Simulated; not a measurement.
The system is EuCo2Ge2, space group I4/mmm.

```xyz
10
Lattice="-1.9863 1.9863 5.2535 1.9863 -1.9863 5.2535 3.9726 3.9726 -10.5070" Properties=species:S:1:pos:R:3 pbc="T T T"
Eu    0.0000    0.0000    0.0000
Eu    1.9863    1.9863   -5.2535
Co    0.0000    1.9863    2.6267
Co    1.9863    3.9726   -2.6267
Co    1.9863    0.0000    2.6267
Co    3.9726    1.9863   -2.6267
Ge    0.0000    0.0000    3.8229
Ge    1.9863    1.9863   -1.4306
Ge    0.0000    0.0000    6.6841
Ge    1.9863    1.9863    1.4306
```

Method: PBEsol with U = 6 eV on Eu f; plane-wave spin-polarised DFT, collinear, default PAW files, self-consistent single point. Settings: cutoff 420 eV, 14×14×7 k-mesh, Fermi-Dirac occupations, smearing width 0.1 eV, search for lower states off, initial order antiferro q=(0,0,1/2) +-+-+-, supercell matrix ([1, 0, 0], [0, 1, 0], [0, 0, 2]), start orbitals atoms, PAW set soft 2, starting moments 7 -7 2 -2 2 -2 0 0 0 0 μB. Functional: PBEsol with U = 6 eV on Eu f. The cell is a computed entry of a database, at its computed volume; whether it is the phase that this substance takes at low temperature was not checked, so the results belong to this structure alone. The program's own search for lower states was off in the run that this rests on. The 4f shell is half filled, so it carries no orbital moment to first order.

Predict the site moment.

By Hund's rule a half-filled 4f shell holds seven parallel spins, so Eu carries about 7 μB. Opposed moments of equal size cancel, so the cell has no net moment. Symmetry leaves 3 kinds of site among the 10 atoms, and equivalent atoms carry values of equal size. Of the site moment by atom, the largest in size is 6.86 μB, on Eu1.

Site moment by atom:

```tsv
atom	site moment (μB)
Eu1	6.86
Eu2	-6.86
Co3	0.00
Co4	0.00
Co5	0.00
Co6	0.00
Ge7	0.00
Ge8	0.00
Ge9	0.00
Ge10	0.00
```

The run (SCF, PBEsol+U, spin-polarised, EuCo2Ge2, 10 atoms, k-mesh 14×14×7, cutoff 420 eV) took 5.7 min on 4 threads of Arm Neoverse V1, shared host.

[Logs and program files are shortened in this print: banners, set-up blocks, solver, clock and traceback lines can be left out without a mark of their own.]

[Logs are printed without paths, hosts, clocks, repeated set-up lines and the standing remarks that a program may print on its own settings, such as how far it seeks lower states.]

[Hosts, paths, dates, database ids (printed as entryN), source tags and the programs' standing remarks are cut or masked in the printed files.]

[Where a cell is said to come from a database of computed structures, the database is the Materials Project.]
